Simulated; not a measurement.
# Effective band structure of ZrB2 after a short run at 150 K

Wanted: the spectral function A(k,E) of ZrB2 after a short run at 150 K along the parent's path.

Calculated with an electronic-structure code; DFT, PBE, plane-wave PAW, default files, scalar-relativistic.

**1. Starting point**

Symmetry: P6/mmm, No. 191, hexagonal system. Conventional cell: a = 3.170 Å, b = 3.170 Å, c = 3.533 Å, α = 90.00°, β = 90.00°, γ = 120.00°. Nearest to Zr lie 12 B at 2.54 Å. Nearest to B lie 3 B at 1.83 Å and 6 Zr at 2.54 Å. How the cell was made: md; 150 K. Farther neighbours are not listed.

**2. Dynamics at 150 K**

A short run with the thermostat set to 150 K, starting from rest and too brief to equilibrate, gives one displaced snapshot.

File input.yaml:

```yaml
crystal:
  lattice:
    - [-4.755, 2.74530053, 3.533]
    - [-4.755, 2.74530053, -3.533]
    - [-3.17, -5.49060106, 3.533]
  atoms:
    - { symbol: Zr, position: [0.875, 0.625, 0.75] }
    - { symbol: Zr, position: [0.375, 0.125, 0.75] }
    - { symbol: Zr, position: [0.25, 0.75, 0.5] }
    - { symbol: Zr, position: [0.75, 0.25, 0.5] }
    - { symbol: Zr, position: [0.625, 0.875, 0.25] }
    - { symbol: Zr, position: [0.125, 0.375, 0.25] }
    - { symbol: Zr, position: [0.5, 0.5, 0.0] }
    - { symbol: Zr, position: [0.0, 0.0, 0.0] }
    - { symbol: B, position: [0.1666666666, 0.1666666666, 0.5] }
    - { symbol: B, position: [0.6666666666, 0.6666666667, 0.5] }
    - { symbol: B, position: [0.5416666667, 0.2916666667, 0.25] }
    - { symbol: B, position: [0.0416666666, 0.7916666667, 0.25] }
    - { symbol: B, position: [0.9166666666, 0.4166666667, 0.0] }
    - { symbol: B, position: [0.4166666666, 0.9166666667, 0.0] }
    - { symbol: B, position: [0.7916666666, 0.0416666667, 0.75] }
    - { symbol: B, position: [0.2916666666, 0.5416666666, 0.75] }
    - { symbol: B, position: [0.3333333334, 0.3333333333, 0.5] }
    - { symbol: B, position: [0.8333333334, 0.8333333334, 0.5] }
    - { symbol: B, position: [0.7083333333, 0.4583333334, 0.25] }
    - { symbol: B, position: [0.2083333334, 0.9583333334, 0.25] }
    - { symbol: B, position: [0.0833333334, 0.5833333333, 0.0] }
    - { symbol: B, position: [0.5833333333, 0.0833333333, 0.0] }
    - { symbol: B, position: [0.9583333334, 0.2083333333, 0.75] }
    - { symbol: B, position: [0.4583333334, 0.7083333334, 0.75] }
kpoints:
  mp_grid: { grid: [4, 4, 4] }
scf:
  occupations: { method: fermi_dirac, width: 0.05 }
  n_extra_bands: 25
hamiltonian:
  xc: pbe
  pseudopotentials: { kind: paw }
output:
  forces: true
md:
  timestep: 1.0
  n_steps: 60
  ensemble: nvt_langevin
  temperature: 150
  seed: 9
```

Launch:

```
$ dft run input.yaml --threads 2 --pin off --max-ram 6144MiB --backend cpu --events-out ev --progress --plain --runs-dir out
```

Numbers of over 12 decimals in the logs are rounded to 6 here.

The log of the run:

```text
Warning: md: disabling space-group detection — thermal motion breaks the input geometry's symmetry, so no spatial operation reduces the k-mesh or symmetrises the density; time reversal is kept, so that k and −k are solved as one point where they differ and the mesh holds both, and exact exchange and, on two spinor components, a DFT+U term hold to it where the run has them: on two components no moment then forms, and  [...]
scf.n_extra_bands = 25 over 72 filled bands (N_el = 144.0): the run solves 97 bands
Engine: dft, aarch64-unknown-linux-gnu
Pseudopotentials: kind: paw
Pseudopotential: Zr, paw, valence charge 12, recommended cutoff 420 eV (normal), Zr.paw
Pseudopotential: B, paw, valence charge 3, recommended cutoff 420 eV (normal), B.paw
Functional definition: PBE
  parameter kappa = 0.804
  parameter beta = 0.066725
  exchange = pbe_x(kappa = kappa, mu = beta*pi^2/3)
  correlation = pbe_c(beta = beta)
Crystal: 24 atoms, lattice volume = 245.970 Å³
Basis set: ecut = 420 eV, 4793 PW (Γ), exchange–correlation on 90×90×100 points (8 copies of the dense FFT grid, shifted against one another)
Bands: 97, of which v1, the nominal top of the filled ones, is band 72 counted from 1 (71 counted from 0)
Symmetry: 1 space group operations
k-points: 36 of 64 (time reversal used)
Non-local potential: Zr, projectors of the file, l = 0: 3, l = 1: 2, l = 2: 2, l = 3: 2
Non-local potential: B, projectors of the file, l = 0: 2, l = 1: 2, l = 2: 1
PAW form: soft (Blöchl's): semilocal exchange-correlation on the pseudo side does not see the compensation charge
PAW one-centre angular grid: Zr, 590 points (default); XC on 64 Gauss nodes
PAW one-centre angular grid: B, 110 points (default); XC on 64 Gauss nodes
Initial density: superposition of atomic densities (neutral atoms: chi_scale 0, normalization atom), corrected by the library's trained network
Initial wavefunctions: pseudopotential atomic-orbital guess
Functional: x = pbe(κ = 0.804, μ = 0.219515), c = pbe(β = 0.066725)
SCF iter   1: F=—  HF=-35989.804151 eV  |F-HF|=—  |Δ(HF+E_count)|=         —  Δρ=1.49e-3  dr2=4.49e-3  ethr=1.77e-3  ⟨swp⟩=5.1  Hψ=13485  notcnv=0  defer=130
preconditioner: auto → Kerker (q_TF=auto, 2.495 Å⁻¹)  [metal: Δε(μ)=0.085 eV  Ē_g=8.248 eV  σ=0.050 eV  W_gap=0.35  n_scr=70 (ndim 8)  ℏωp=21.2 eV  f_vac=0.000  D(μ)=2.42/eV (n_scr^D=12)]
SCF iter   2: F=—  HF=-35989.799763 eV  |F-HF|=—  |Δ(HF+E_count)|=   4.39e-3  Δρ=8.05e-4  dr2=1.20e-3  ethr=3.12e-6  ⟨swp⟩=2.0  Hψ=6061  notcnv=0  defer=290
SCF iter   3: F=—  HF=-35989.799947 eV  |F-HF|=—  |Δ(HF+E_count)|=   1.83e-4  Δρ=1.23e-4  dr2=3.03e-5  ethr=8.33e-7  ⟨swp⟩=2.0  Hψ=4370  notcnv=0  defer=290
SCF iter   4: F=—  HF=-35989.799916 eV  |F-HF|=—  |Δ(HF+E_count)|=   3.04e-5  Δρ=2.64e-5  dr2=2.06e-6  ethr=2.10e-8  ⟨swp⟩=2.0  Hψ=5227  notcnv=0  defer=290
SCF iter   5: F=—  HF=-35989.799861 eV  |F-HF|=—  |Δ(HF+E_count)|=   5.48e-5  Δρ=9.75e-6  dr2=1.59e-7  ethr=1.43e-9  ⟨swp⟩=2.0  Hψ=4107  notcnv=0  defer=290
SCF iter   6: F=-35989.799861 eV  HF=-35989.799861 eV  |F-HF|=1.09e-9  |Δ(HF+E_count)|=   1.88e-8  Δρ=1.63e-6  dr2=4.08e-9  ethr=1.67e-11  ⟨swp⟩=4.0  Hψ=10069  notcnv=0
SCF 1 converged in 6 iterations: F = -35989.799861 eV  dr2 = 4.08e-9
  greatest PAW one-centre occupation: 0.996 electrons in one spin orbital (limit 2), on the Zr atom at site 3 (counted from 0), in its partial waves of l = 0
md step     0: t =     0.00 fs  T =     0.0 K  F+E_penalty+E_count = -35989.79986127 eV  E_kin = 0.000000 eV  (6 SCF iters)
Initial density: handed on by an earlier stage of this run
Initial wavefunctions: those handed on with the density
iter 1 solved again at ethr=8.65e-9 eV; its pass at ethr=3.10e-3 eV (dr2=1.25e-5 eV) is discarded
SCF iter   1: F=—  HF=-35989.799840 eV  |F-HF|=—  |Δ(HF+E_count)|=         —  Δρ=5.31e-5  dr2=1.25e-5  ethr=8.65e-9  ⟨swp⟩=2.6  Hψ=11952  notcnv=0
preconditioner: auto → Kerker (q_TF=auto, 2.495 Å⁻¹)  [metal: Δε(μ)=0.085 eV  Ē_g=8.256 eV  σ=0.050 eV  W_gap=0.35  n_scr=70 (ndim 8)  ℏωp=21.2 eV  f_vac=0.000  D(μ)=2.43/eV (n_scr^D=12)]
SCF iter   2: F=—  HF=-35989.799838 eV  |F-HF|=—  |Δ(HF+E_count)|=   2.40e-6  Δρ=3.09e-5  dr2=4.21e-6  ethr=8.65e-9  ⟨swp⟩=1.0  Hψ=3492  notcnv=0
SCF iter   3: F=—  HF=-35989.799837 eV  |F-HF|=—  |Δ(HF+E_count)|=   1.42e-6  Δρ=3.09e-6  dr2=3.74e-8  ethr=2.92e-9  ⟨swp⟩=2.0  Hψ=4738  notcnv=0
SCF iter   4: F=-35989.799836 eV  HF=-35989.799836 eV  |F-HF|=6.04e-10  |Δ(HF+E_count)|=   1.00e-8  Δρ=1.00e-6  dr2=2.06e-9  ethr=1.67e-11  ⟨swp⟩=4.0  Hψ=9752  notcnv=0
SCF 2 converged in 4 iterations: F = -35989.799836 eV  dr2 = 2.06e-9
  greatest PAW one-centre occupation: 0.996 electrons in one spin orbital (limit 2), on the Zr atom at site 7 (counted from 0), in its partial waves of l = 0
md step     1: t =     1.00 fs  T =     1.7 K  F+E_penalty+E_count = -35989.79983650 eV  E_kin = 0.005130 eV  (4 SCF iters)
iter 1 solved again at ethr=4.59e-8 eV; its pass at ethr=3.10e-3 eV (dr2=6.61e-5 eV) is discarded
SCF iter   1: F=—  HF=-35989.799748 eV  |F-HF|=—  |Δ(HF+E_count)|=         —  Δρ=1.22e-4  dr2=6.61e-5  ethr=4.59e-8  ⟨swp⟩=2.0  Hψ=11135  notcnv=0
SCF iter   2: F=—  HF=-35989.799740 eV  |F-HF|=—  |Δ(HF+E_count)|=   7.87e-6  Δρ=7.12e-5  dr2=2.23e-5  ethr=4.59e-8  ⟨swp⟩=1.0  Hψ=3492  notcnv=0
SCF iter   3: F=—  HF=-35989.799673 eV  |F-HF|=—  |Δ(HF+E_count)|=   6.72e-5  Δρ=7.35e-6  dr2=2.25e-7  ethr=1.55e-8  ⟨swp⟩=2.0  Hψ=4752  notcnv=0
SCF iter   4: F=-35989.799673 eV  HF=-35989.799673 eV  |F-HF|=4.18e-9  |Δ(HF+E_count)|=   5.98e-8  Δρ=2.36e-6  dr2=1.22e-8  ethr=1.67e-11  ⟨swp⟩=4.2  Hψ=10293  notcnv=0
SCF 3 converged in 4 iterations: F = -35989.799673 eV  dr2 = 1.22e-8
md step     2: t =     2.00 fs  T =     4.7 K  F+E_penalty+E_count = -35989.79967269 eV  E_kin = 0.014689 eV  (4 SCF iters)
[... from here on, the SCF cycles and remarks between the steps are left out ...]
md step     3: t =     3.00 fs  T =     8.1 K  F+E_penalty+E_count = -35989.79919486 eV  E_kin = 0.025209 eV  (5 SCF iters)
md step     4: t =     4.00 fs  T =    11.5 K  F+E_penalty+E_count = -35989.79819003 eV  E_kin = 0.035824 eV  (5 SCF iters)
md step     5: t =     5.00 fs  T =    17.4 K  F+E_penalty+E_count = -35989.79641440 eV  E_kin = 0.054086 eV  (4 SCF iters)
md step     6: t =     6.00 fs  T =    19.2 K  F+E_penalty+E_count = -35989.79362128 eV  E_kin = 0.059444 eV  (4 SCF iters)
md step     7: t =     7.00 fs  T =    21.0 K  F+E_penalty+E_count = -35989.78968678 eV  E_kin = 0.065019 eV  (4 SCF iters)
md step     8: t =     8.00 fs  T =    21.9 K  F+E_penalty+E_count = -35989.78456337 eV  E_kin = 0.067893 eV  (4 SCF iters)
[...]
md step    17: t =    17.00 fs  T =    26.2 K  F+E_penalty+E_count = -35989.71430669 eV  E_kin = 0.081216 eV  (4 SCF iters)
md step    18: t =    18.00 fs  T =    25.9 K  F+E_penalty+E_count = -35989.70947014 eV  E_kin = 0.080380 eV  (4 SCF iters)
md step    19: t =    19.00 fs  T =    27.9 K  F+E_penalty+E_count = -35989.70527754 eV  E_kin = 0.086691 eV  (4 SCF iters)
md step    20: t =    20.00 fs  T =    28.0 K  F+E_penalty+E_count = -35989.70255416 eV  E_kin = 0.086943 eV  (5 SCF iters)
md step    21: t =    21.00 fs  T =    27.4 K  F+E_penalty+E_count = -35989.70075126 eV  E_kin = 0.084853 eV  (4 SCF iters)
md step    22: t =    22.00 fs  T =    28.8 K  F+E_penalty+E_count = -35989.69876097 eV  E_kin = 0.089454 eV  (4 SCF iters)
md step    23: t =    23.00 fs  T =    33.6 K  F+E_penalty+E_count = -35989.69666319 eV  E_kin = 0.104304 eV  (4 SCF iters)
md step    24: t =    24.00 fs  T =    37.6 K  F+E_penalty+E_count = -35989.69449205 eV  E_kin = 0.116749 eV  (4 SCF iters)
md step    25: t =    25.00 fs  T =    39.9 K  F+E_penalty+E_count = -35989.69270087 eV  E_kin = 0.123743 eV  (4 SCF iters)
md step    26: t =    26.00 fs  T =    38.7 K  F+E_penalty+E_count = -35989.69194623 eV  E_kin = 0.119975 eV  (4 SCF iters)
md step    27: t =    27.00 fs  T =    41.4 K  F+E_penalty+E_count = -35989.69156828 eV  E_kin = 0.128543 eV  (4 SCF iters)
md step    28: t =    28.00 fs  T =    42.6 K  F+E_penalty+E_count = -35989.69025895 eV  E_kin = 0.132222 eV  (4 SCF iters)
md step    29: t =    29.00 fs  T =    40.1 K  F+E_penalty+E_count = -35989.68836658 eV  E_kin = 0.124469 eV  (4 SCF iters)
md step    30: t =    30.00 fs  T =    39.1 K  F+E_penalty+E_count = -35989.68626626 eV  E_kin = 0.121148 eV  (5 SCF iters)
md step    31: t =    31.00 fs  T =    36.7 K  F+E_penalty+E_count = -35989.68393759 eV  E_kin = 0.113897 eV  (4 SCF iters)
md step    32: t =    32.00 fs  T =    40.8 K  F+E_penalty+E_count = -35989.68179319 eV  E_kin = 0.126702 eV  (4 SCF iters)
md step    33: t =    33.00 fs  T =    40.1 K  F+E_penalty+E_count = -35989.67927008 eV  E_kin = 0.124370 eV  (4 SCF iters)
md step    34: t =    34.00 fs  T =    43.3 K  F+E_penalty+E_count = -35989.67640148 eV  E_kin = 0.134309 eV  (4 SCF iters)
md step    35: t =    35.00 fs  T =    46.8 K  F+E_penalty+E_count = -35989.67374295 eV  E_kin = 0.145169 eV  (4 SCF iters)
md step    36: t =    36.00 fs  T =    45.7 K  F+E_penalty+E_count = -35989.67154392 eV  E_kin = 0.141655 eV  (4 SCF iters)
md step    37: t =    37.00 fs  T =    47.7 K  F+E_penalty+E_count = -35989.66948781 eV  E_kin = 0.148089 eV  (4 SCF iters)
md step    38: t =    38.00 fs  T =    48.0 K  F+E_penalty+E_count = -35989.66734730 eV  E_kin = 0.149030 eV  (4 SCF iters)
md step    39: t =    39.00 fs  T =    50.9 K  F+E_penalty+E_count = -35989.66507703 eV  E_kin = 0.157772 eV  (4 SCF iters)
[...]
md step    49: t =    49.00 fs  T =    51.3 K  F+E_penalty+E_count = -35989.64599382 eV  E_kin = 0.159279 eV  (4 SCF iters)
md step    50: t =    50.00 fs  T =    55.9 K  F+E_penalty+E_count = -35989.64398917 eV  E_kin = 0.173351 eV  (5 SCF iters)
md step    51: t =    51.00 fs  T =    54.7 K  F+E_penalty+E_count = -35989.64110758 eV  E_kin = 0.169683 eV  (4 SCF iters)
md step    52: t =    52.00 fs  T =    56.5 K  F+E_penalty+E_count = -35989.63700384 eV  E_kin = 0.175313 eV  (4 SCF iters)
md step    53: t =    53.00 fs  T =    52.1 K  F+E_penalty+E_count = -35989.63251358 eV  E_kin = 0.161781 eV  (4 SCF iters)
md step    54: t =    54.00 fs  T =    54.0 K  F+E_penalty+E_count = -35989.62896456 eV  E_kin = 0.167488 eV  (4 SCF iters)
md step    55: t =    55.00 fs  T =    53.9 K  F+E_penalty+E_count = -35989.62578224 eV  E_kin = 0.167159 eV  (4 SCF iters)
md step    56: t =    56.00 fs  T =    56.9 K  F+E_penalty+E_count = -35989.62245421 eV  E_kin = 0.176476 eV  (4 SCF iters)
md step    57: t =    57.00 fs  T =    54.5 K  F+E_penalty+E_count = -35989.61906022 eV  E_kin = 0.169178 eV  (4 SCF iters)
md step    58: t =    58.00 fs  T =    54.5 K  F+E_penalty+E_count = -35989.61607978 eV  E_kin = 0.169195 eV  (4 SCF iters)
md step    59: t =    59.00 fs  T =    57.3 K  F+E_penalty+E_count = -35989.61454397 eV  E_kin = 0.177769 eV  (4 SCF iters)
iter 1 solved again at ethr=5.57e-7 eV; its pass at ethr=3.10e-3 eV (dr2=8.01e-4 eV) is discarded
SCF iter   1: F=—  HF=-35989.615273 eV  |F-HF|=—  |Δ(HF+E_count)|=         —  Δρ=4.19e-4  dr2=7.74e-4  ethr=5.57e-7  ⟨swp⟩=3.7  Hψ=15084  notcnv=0  defer=7
preconditioner: auto → Kerker (q_TF=auto, 2.495 Å⁻¹)  [metal: Δε(μ)=0.032 eV  Ē_g=8.252 eV  σ=0.050 eV  W_gap=0.16  n_scr=70 (ndim 8)  ℏωp=21.2 eV  f_vac=0.000  D(μ)=2.39/eV (n_scr^D=12)]
SCF iter   2: F=—  HF=-35989.615142 eV  |F-HF|=—  |Δ(HF+E_count)|=   1.30e-4  Δρ=2.42e-4  dr2=2.58e-4  ethr=5.38e-7  ⟨swp⟩=1.1  Hψ=3510  notcnv=0  defer=2
SCF iter   3: F=—  HF=-35989.615057 eV  |F-HF|=—  |Δ(HF+E_count)|=   8.56e-5  Δρ=3.21e-5  dr2=6.21e-6  ethr=1.79e-7  ⟨swp⟩=2.0  Hψ=4564  notcnv=0  defer=1
SCF iter   4: F=—  HF=-35989.615009 eV  |F-HF|=—  |Δ(HF+E_count)|=   4.75e-5  Δρ=9.63e-6  dr2=2.10e-7  ethr=4.31e-9  ⟨swp⟩=2.0  Hψ=4584  notcnv=0  defer=1
SCF iter   5: F=-35989.615009 eV  HF=-35989.615009 eV  |F-HF|=3.71e-9  |Δ(HF+E_count)|=   3.50e-8  Δρ=1.36e-6  dr2=6.43e-9  ethr=1.67e-11  ⟨swp⟩=4.1  Hψ=10282  notcnv=0
SCF 61 converged in 5 iterations: F = -35989.615009 eV  dr2 = 6.43e-9
md step    60: t =    60.00 fs  T =    61.2 K  F+E_penalty+E_count = -35989.61500913 eV  E_kin = 0.189863 eV  (5 SCF iters)
SCF converged after 5 iterations
Free energy (F): -35989.615009 eV
Harris-Foulkes:  -35989.615009 eV  (|F-HF|=3.71e-9)
Internal energy: -35989.596904 eV  (E = F + TS)
E sigma→0 (E₀):  -35989.605957 eV
Entropy (-TS):   -0.018105 eV (-0.754 meV/atom)
Fermi energy:    15.792852 eV
--- Per-component energies (eV) ---
  E_band       = -201.992892
  E_kinetic    = 3481.929361
  E_local      = -4455.488447  (includes V_loc(G=0)·N_el)
  E_nonlocal   = 804.685117
  E_hartree    = 1410.074354
  E_xc         = -1831.762960
  E_vxc        = -2170.961629  (∫ρ·V_xc dr)
  E_paw        = -24887.185509  (= ΣΔE_a)
  E_vpaw       = -682.306165  (= ΣTr[D̂ρ^β])
  E_aug_tail   = 0.000135  (compensation charges beyond the density's cutoff)
  E_ewald      = -10511.848955
  E_smearing   = -0.018105  (= −TS)
  E_closure    = 0.000000  (closes the sum)
  Σ components = -35989.615009   (vs F -35989.615009, Δ=0.00e0)
--- Forces (eV/Å), atoms counted from 1 ---
  atom   1  Zr     0.07147067    -0.23714812    -0.18472424
  atom   2  Zr     0.05784967     0.43301321     0.07281836
  atom   3  Zr     0.32036733    -0.17171699    -0.55614331
  atom   4  Zr     0.09478220    -0.18798389     0.32223037
  atom   5  Zr    -0.12624025    -0.07108569    -0.00624151
  atom   6  Zr    -0.08801458     0.23383254     0.00348233
  atom   7  Zr     0.71171188     0.34789303     0.55258269
  atom   8  Zr     0.05683202     0.16841361     0.31469875
  atom   9  B     -0.11738115     0.14783743     0.12884332
  atom  10  B      0.03832258    -0.04113313     0.02116327
  atom  11  B     -0.05528398    -0.03430812    -0.14053859
  atom  12  B     -0.46184604    -0.15388047    -0.39663893
  atom  13  B      0.25983964     0.28690857    -0.41775307
  atom  14  B     -0.19115620     0.05234953    -0.45309014
  atom  15  B      0.29038173     0.19130257     0.08351186
  atom  16  B     -0.18550940     0.01578797    -0.28513705
  atom  17  B     -0.26840085     0.41231721     0.13898731
  atom  18  B     -0.12681025    -0.03466959    -0.56789178
  atom  19  B      0.41371634    -0.11422423     0.19530090
  atom  20  B      0.04768526    -0.55036624     0.25512706
  atom  21  B     -0.54012936     0.14852404     0.47068523
  atom  22  B      0.15358818    -0.19875636     0.15510173
  atom  23  B     -0.09165658    -0.35951193     0.46788360
  atom  24  B     -0.26411231    -0.28341238    -0.17426553
  max |Σ_I F_I| component: 1.74e-5 eV/Å
--- MD trajectory: 60 steps, t = 0.0 → 60.0 fs ---
  final state: T = 61.2 K   F+E_penalty+E_count = -35989.61500913 eV   E_kin = 0.189863 eV
```

The job ended after 46 min (2 threads of Arm Neoverse N1, shared host; peak memory 1.5 GiB).

In the SCF lines HF is the Harris–Foulkes energy and dr2 the Hartree energy of the density residual, in eV; the loop may stop once dr2 is under the threshold and the program's other checks hold. Hψ counts applications of the Hamiltonian.

Rows from the run:

| time (fs) | T (K) | potential (meV/atom) |
| --- | --- | --- |
| 0.0 | 0 | 0.0 |
| 4.0 | 12 | 0.1 |
| 8.0 | 22 | 0.6 |
| 12.0 | 29 | 1.9 |
| 16.0 | 26 | 3.3 |
| 20.0 | 28 | 4.1 |
| 24.0 | 38 | 4.4 |
| 28.0 | 43 | 4.6 |
| 32.0 | 41 | 4.9 |
| 36.0 | 46 | 5.3 |
| 40.0 | 50 | 5.7 |
| 44.0 | 49 | 6.1 |
| 48.0 | 49 | 6.3 |
| 52.0 | 57 | 6.8 |
| 56.0 | 57 | 7.4 |
| 60.0 | 61 | 7.7 |

Mean square displacement at the end: Zr 6.1e-4 Å², B 0.0015 Å².

Positions (Å) and forces (eV/Å) at 60.0 fs:

```xyz
24
Lattice="-4.755 2.745 3.533 -4.755 2.745 -3.533 -3.170 -5.491 3.533" Properties=species:S:1:pos:R:3:forces:R:3 pbc="T T T"
Zr   -9.520    0.025    3.512    0.071   -0.237   -0.185
Zr   -4.760   -2.758    3.506    0.058    0.433    0.073
Zr   -6.362    0.017    0.003    0.320   -0.172   -0.556
Zr   -6.337    0.019    3.488    0.095   -0.188    0.322
Zr   -7.930    2.758   -0.032   -0.126   -0.071   -0.006
Zr   -3.170    0.003   -0.020   -0.088    0.234    0.003
Zr   -4.792    2.739   -0.057    0.712    0.348    0.553
Zr   -0.003    0.008   -0.043    0.057    0.168    0.315
B    -3.156   -1.828    1.725   -0.117    0.148    0.129
B    -7.943    0.932    1.745    0.038   -0.041    0.021
B    -4.760    0.924    1.747   -0.055   -0.034   -0.141
B    -4.727    0.937   -1.762   -0.462   -0.154   -0.397
B    -6.356    3.652    1.767    0.260    0.287   -0.418
B    -6.335    3.683   -1.756   -0.191    0.052   -0.453
B    -6.368   -1.822    5.258    0.290    0.191    0.084
B    -6.323   -1.826    1.765   -0.186    0.016   -0.285
B    -4.735   -0.934    1.736   -0.268    0.412    0.139
B    -9.517    1.848    1.789   -0.127   -0.035   -0.568
B    -6.374    1.846    1.721    0.414   -0.114    0.195
B    -6.337    1.875   -1.820    0.048   -0.550    0.255
B    -3.139    1.830   -1.831   -0.540    0.149    0.471
B    -3.191    1.856    1.718    0.154   -0.199    0.155
B    -7.922   -0.890    5.225   -0.092   -0.360    0.468
B    -7.910   -0.888    1.758   -0.264   -0.283   -0.174
```

From the last frames. The pair distribution g(r) by r; read off at these points:

```
r (Å)    B–B  B–Zr  Zr–Zr
 0.02      0     0      0
 0.16      0     0      0
 0.26      0     0      0
 0.40      0     0      0
 0.54      0     0      0
 0.68      0     0      0
 0.78      0     0      0
 0.92      0     0      0
 1.06      0     0      0
 1.20      0     0      0
 1.29      0     0      0
 1.44      0     0      0
 1.58      0     0      0
 1.67      0     0      0
 1.81   14.7     0      0
 1.95      0     0      0
 2.10      0     0      0
 2.19      0     0      0
 2.33      0     0      0
 2.47      0  1.40      0
 2.57      0  23.0      0
 2.71      0     0      0
 2.85      0     0      0
 2.99      0     0      0
 3.08      0     0      0
 3.18   10.9     0   22.2
 3.23  0.859     0   2.03
 3.37      0     0      0
 3.51   1.72     0   4.22
 3.60  0.782     0  0.501
 3.65   3.90     0      0
 3.74      0     0      0
```

This step gave:

| Item | Value |
| --- | --- |
| free energy | -35989.6150 eV |
| energy at zero smearing | -35989.6060 eV |
| smearing term TS | 0.01811 eV |
| Fermi energy | 15.79 eV |
| symmetry operations | 1 |

(Part 1 of 4 ends here.)

[Logs are printed without paths, hosts, clocks, repeated set-up lines and the standing remarks that a program may print on its own settings, such as how far it seeks lower states.]

[Hosts, paths, dates, database ids (printed as entryN), source tags and the programs' standing remarks are cut or masked in the printed files.]

[Maps of the electrostatic potential energy from the program leave out the sawtooth potential of an applied field or a dipole correction, so their vacuum need not be flat; work functions include it.]
